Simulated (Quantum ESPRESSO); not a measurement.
# Ti K-edge XANES of TiPt (Pm-3m), part 2 of 2

Aim: the near-edge shape at the Ti K edge of TiPt (Pm-3m), and what the core hole does to it.

Quantum ESPRESSO 7.5; X-ray absorption near-edge structure, plane-wave PAW LDA, one-electron final states by a Lanczos continued fraction.

So far. Step 12 (Spectrum with FCH, Ti atom 2): The scaled spectrum changes by 8 % r.m.s. The highest intensity below 24 eV goes from 16.6 eV (2.28) to 16.8 eV (2.29). Step 15 (Spectrum with HCH, Ti atom 2): Against the first run the r.m.s. difference is 5 %. The highest intensity below 24 eV goes from 16.6 eV (2.28) to 16.7 eV (2.29).

## (18) Spectrum with XCH, Ti atom 2

Changed against the first core-hole run: supercell atoms from 8 to 2.

File xspectra.in:

```
&input_xspectra
   calculation='xanes_dipole', edge='K'
   prefix='x', outdir='tmp', xiabs=2, xe0=12.2264
   xonly_plot=.false., x_save_file='xanes.sav'
   xniter=3000, xcheck_conv=20, xerror=0.005
   xcoordcrys=.false., xepsilon(1)=1, xepsilon(2)=0, xepsilon(3)=0
/
&plot
   xnepoint=413, xemin=-10, xemax=45, terminator=.true., cut_occ_states=.true.
   xgamma=0.4
/
&pseudos
   filecore='../Ti.wfc'
/
&cut_occ
   cut_desmooth=0.1, cut_stepl=0.05, cut_stepu=0.05, cut_ierror=1e-5
/
7 7 7 0 0 0
```

On the command line:

```console
$ OMP_NUM_THREADS=1 mpirun --oversubscribe --bind-to none -np 4 xspectra.x -nk 4 -in xspectra.in > xspectra.out
```

Elapsed: 8.1 s, on 4 MPI ranks of Arm Neoverse V1, shared host; peak memory 0.08 GiB.

These settings depart from the first run's and aren't meant as converged.

Against the first run the r.m.s. difference is 15 %. The highest intensity below 24 eV goes from 16.6 eV (2.28) to 16.7 eV (2.58).

```csv
E (eV),first run,this run
-2.0,0.03,0.03
-0.5,0.10,0.09
1.0,0.25,0.22
2.5,0.25,0.35
4.0,0.47,0.46
5.5,0.52,0.39
7.0,0.65,0.69
8.5,0.90,0.89
10.0,1.06,1.15
11.5,1.19,1.25
13.0,1.63,1.63
14.5,1.21,1.30
16.0,1.96,1.99
17.5,1.70,1.64
19.0,1.36,1.23
20.5,0.77,0.84
22.0,1.37,1.40
23.5,0.98,1.05
25.0,1.01,1.11
26.5,0.82,0.79
28.0,0.89,0.92
29.5,1.30,1.17
31.0,1.18,1.26
```

## (19) Reference energy of the supercell

The cell, mesh and cutoff change for the next run, so it gets a reference energy of its own.

File scf.in:

```
&control
   calculation='scf', prefix='x', pseudo_dir='../pp', outdir='tmp', tprnfor=.true.
/
&system
   ibrav=0, nat=8, ntyp=2, nbnd=34
   ecutwfc=75, ecutrho=600
   occupations='smearing', smearing='mv', degauss=0.015
/
&electrons
   conv_thr=8.0e-08, electron_maxstep=120
   mixing_beta=0.5
/
ATOMIC_SPECIES
Pt 1.0 Pt.lda-n-kjpaw.UPF
Ti 1.0 Ti.lda-nx-kjpaw.UPF
CELL_PARAMETERS angstrom
  3.19200000 3.19200000 3.19200000
  -3.19200000 3.19200000 -3.19200000
  -3.19200000 3.19200000 3.19200000
ATOMIC_POSITIONS crystal
Pt   0.00000000 0.00000000 0.00000000
Pt   0.50000000 0.50000000 0.00000000
Pt   0.00000000 0.50000000 0.50000000
Pt   0.50000000 0.00000000 0.50000000
Ti   0.50000000 0.00000000 0.00000000
Ti   0.00000000 0.50000000 0.00000000
Ti   0.50000000 0.50000000 0.50000000
Ti   0.00000000 0.00000000 0.50000000
K_POINTS automatic
6 6 6 0 0 0
```

On the command line:

```console
$ OMP_NUM_THREADS=1 mpirun --oversubscribe --bind-to none -np 4 pw.x -nk 4 -in scf.in > scf.out
```

Elapsed: 1.8 min, on 4 MPI ranks; peak memory 0.37 GiB; 7.1 min of CPU time.

Reference energy: -2095883.376 eV with the cores included.

## (20) Supercell with XCH, Ti atom 2

A test of how far the result depends on this setting.

Changed against the first core-hole run: cutoff (Ry) to 75 and density cutoff (Ry) to 600.

scf.in, as its differences from that of step 19:

```diff
@@ -4,3 +4,3 @@
 &system
-   ibrav=0, nat=8, ntyp=2, nbnd=34
+   ibrav=0, nat=8, ntyp=3, nbnd=35
    ecutwfc=75, ecutrho=600
@@ -14,2 +14,3 @@
 Pt 1.0 Pt.lda-n-kjpaw.UPF
+Ti0 1.0 Ti.lda-nx-kjpaw-1sch.UPF
 Ti 1.0 Ti.lda-nx-kjpaw.UPF
@@ -24,3 +25,3 @@
 Pt   0.50000000 0.00000000 0.50000000
-Ti   0.50000000 0.00000000 0.00000000
+Ti0  0.50000000 0.00000000 0.00000000
 Ti   0.00000000 0.50000000 0.00000000
```

Elapsed: 2.2 min, on 4 MPI ranks; peak memory 0.38 GiB; 8.7 min of CPU time.

Energy with the hole: -2090911.851 eV, cores included.

## (21) Spectrum with XCH, Ti atom 2

Changed against the first core-hole run: cutoff (Ry) to 75 and density cutoff (Ry) to 600.

xspectra.in, as its differences from that of step 18:

```diff
@@ -2,3 +2,3 @@
    calculation='xanes_dipole', edge='K'
-   prefix='x', outdir='tmp', xiabs=2, xe0=12.2264
+   prefix='x', outdir='tmp', xiabs=2, xe0=12.4803
    xonly_plot=.false., x_save_file='xanes.sav'
@@ -17,2 +17,2 @@
 /
-7 7 7 0 0 0
+5 5 5 0 0 0
```

On the command line:

```console
$ OMP_NUM_THREADS=1 mpirun --oversubscribe --bind-to none -np 4 xspectra.x -nk 4 -in xspectra.in > xspectra.out
```

It took 2.4 min on 4 MPI ranks; peak memory 0.29 GiB; 9.7 min of CPU time.

```csv
E (eV),first run,this run
-2.0,0.03,0.03
-1.0,0.06,0.06
0.0,0.24,0.24
1.0,0.25,0.25
2.0,0.18,0.18
3.0,0.36,0.36
4.0,0.47,0.47
5.0,0.45,0.45
6.0,0.53,0.53
7.0,0.65,0.65
8.0,0.62,0.62
9.0,0.91,0.91
10.0,1.06,1.06
11.0,1.21,1.21
12.0,1.28,1.28
13.0,1.63,1.63
14.0,1.37,1.36
15.0,1.37,1.37
16.0,1.96,1.96
17.0,1.95,1.95
18.0,1.35,1.35
19.0,1.36,1.35
20.0,0.91,0.91
21.0,0.87,0.87
22.0,1.37,1.36
23.0,1.04,1.04
24.0,1.28,1.29
25.0,1.01,1.01
26.0,0.96,0.97
27.0,0.74,0.74
28.0,0.89,0.88
29.0,1.12,1.13
30.0,1.45,1.46
31.0,1.18,1.17
32.0,0.94,0.93
```

Against the first run the r.m.s. difference is 0 %. The highest intensity below 24 eV stays at 16.6 eV.

The photon energy of the zero moves by -0.01 eV.

## (22) What the core hole does

Both curves are counted from their own zero, so only the shift of weight within the empty states shows.

```csv
E (eV),no hole,XCH
-2.0,0.03,0.03
-1.0,0.06,0.06
0.0,0.27,0.24
1.0,0.32,0.25
2.0,0.23,0.18
3.0,0.36,0.36
4.0,0.47,0.47
5.0,0.49,0.45
6.0,0.43,0.53
7.0,0.64,0.65
8.0,0.58,0.62
9.0,0.95,0.91
10.0,1.05,1.06
11.0,1.34,1.21
12.0,1.10,1.28
13.0,1.65,1.63
14.0,1.36,1.37
15.0,1.41,1.37
16.0,1.51,1.96
17.0,2.59,1.95
18.0,1.62,1.35
19.0,1.23,1.36
20.0,0.71,0.91
21.0,1.02,0.87
22.0,1.50,1.37
23.0,1.13,1.04
24.0,1.04,1.28
25.0,1.22,1.01
26.0,0.97,0.96
27.0,0.67,0.74
28.0,0.92,0.89
29.0,1.13,1.12
30.0,0.98,1.45
31.0,1.32,1.18
32.0,1.04,0.94
```

With each curve scaled to its own mean, the area from −2 to 6 eV with the hole is 2.4 against 2.5, and the centre of weight from −1 to 20 eV moves by +0.1 eV (first and strongest maxima below 20 eV: 0.5 eV (0.43), 5.5 eV (0.56), 7.5 eV (0.81), 13.2 eV (1.87), 17.0 eV (2.62) and 18.2 eV (1.70) without the hole, 0.5 eV (0.36), 4.6 eV (0.52), 5.8 eV (0.58), 13.1 eV (1.65), 15.6 eV (2.08) and 16.6 eV (2.28) with it); the shape changes all the same, by 17 % r.m.s.

## (23) Runs not followed above

These runs aren't followed: redraws of a spectrum that repeat one shown, runs with a planted fault or a state judged unsound, or a program's part that gave no sound spectrum.

| program | step | status | elapsed |
| --- | --- | --- | --- |
| Quantum ESPRESSO | spectrum with XCH, other settings | converged | 23 s |

## (24) Results

```
absorber and edge                               : Ti K, atom 2 of the ground-state input (counted from 1)
surroundings                                    : 8 Pt at 2.76 Å and 6 Ti at 3.19 Å (cube and octahedron, as in bcc, site symmetry m-3m)
highest intensity below 24 eV                   : 16.6 eV above the zero, height 2.28
photon energy of the zero, with the added terms : 4948.8 eV (raw 4971.5 eV; LDA puts this hole about 13 eV below PBE, itself good to a few eV)
```

The Ti K edge of atom 2, with 8 Pt at 2.76 Å and 6 Ti at 3.19 Å (cube and octahedron, as in bcc, site symmetry m-3m), has its highest intensity of the first 24 eV at 16.6 eV above the zero, near 4965 eV in photon energy (LDA puts this hole about 13 eV below PBE, itself good to a few eV), 2.3 times the mean level of the first 20 eV (Lorentzian half width 0.4 eV). With each curve scaled to its own mean, the area from −2 to 6 eV with the hole is 2.4 against 2.5, and the centre of weight from −1 to 20 eV moves by +0.1 eV (first and strongest maxima below 20 eV: 0.5 eV (0.43), 5.5 eV (0.56), 7.5 eV (0.81), 13.2 eV (1.87), 17.0 eV (2.62) and 18.2 eV (1.70) without the hole, 0.5 eV (0.36), 4.6 eV (0.52), 5.8 eV (0.58), 13.1 eV (1.65), 15.6 eV (2.08) and 16.6 eV (2.28) with it); the shape changes all the same, by 17 % r.m.s. The quadrupole part peaks at 1.5 eV with 1.2 % of the dipole spectrum's mean level. Changing the core hole to FCH alters the shape by 8 % r.m.s., a modest effect on the whole. Changing the core hole from full to half alters the shape by 5 % r.m.s., so the result is insensitive to this choice. The strongest dipole feature below the main edge lies at 5.8 eV (height 0.58); the site has an inversion centre, so it comes from p states mixed with the neighbours' empty states, not from local p–d mixing. Quadrupole 1s→3d transitions, which feed the pre-edge, are not in the dipole spectrum. The holes are only 5.5 Å apart, so the shape is probably not converged with cell size; no larger cell was run here. Lifetime broadening is put in by hand, and intensities beyond about 20 eV depend on it and on the partial waves. The structure is a published determination, not relaxed.

[Logs are printed without paths, hosts, clocks, repeated set-up lines and the standing remarks that a program may print on its own settings, such as how far it seeks lower states.]

[Hosts, paths, dates, database ids (printed as entryN), source tags and the programs' standing remarks are cut or masked in the printed files.]

[Lists of maxima count a maximum above −3 eV only where it reaches 4 % of the highest in the window and stands out from its surroundings by 2 % of it (1.5 % where it reaches 55 %); shoulders and weaker maxima are passed over, and of the rest the first, up to two pre-edge ones and the few strongest are named.]
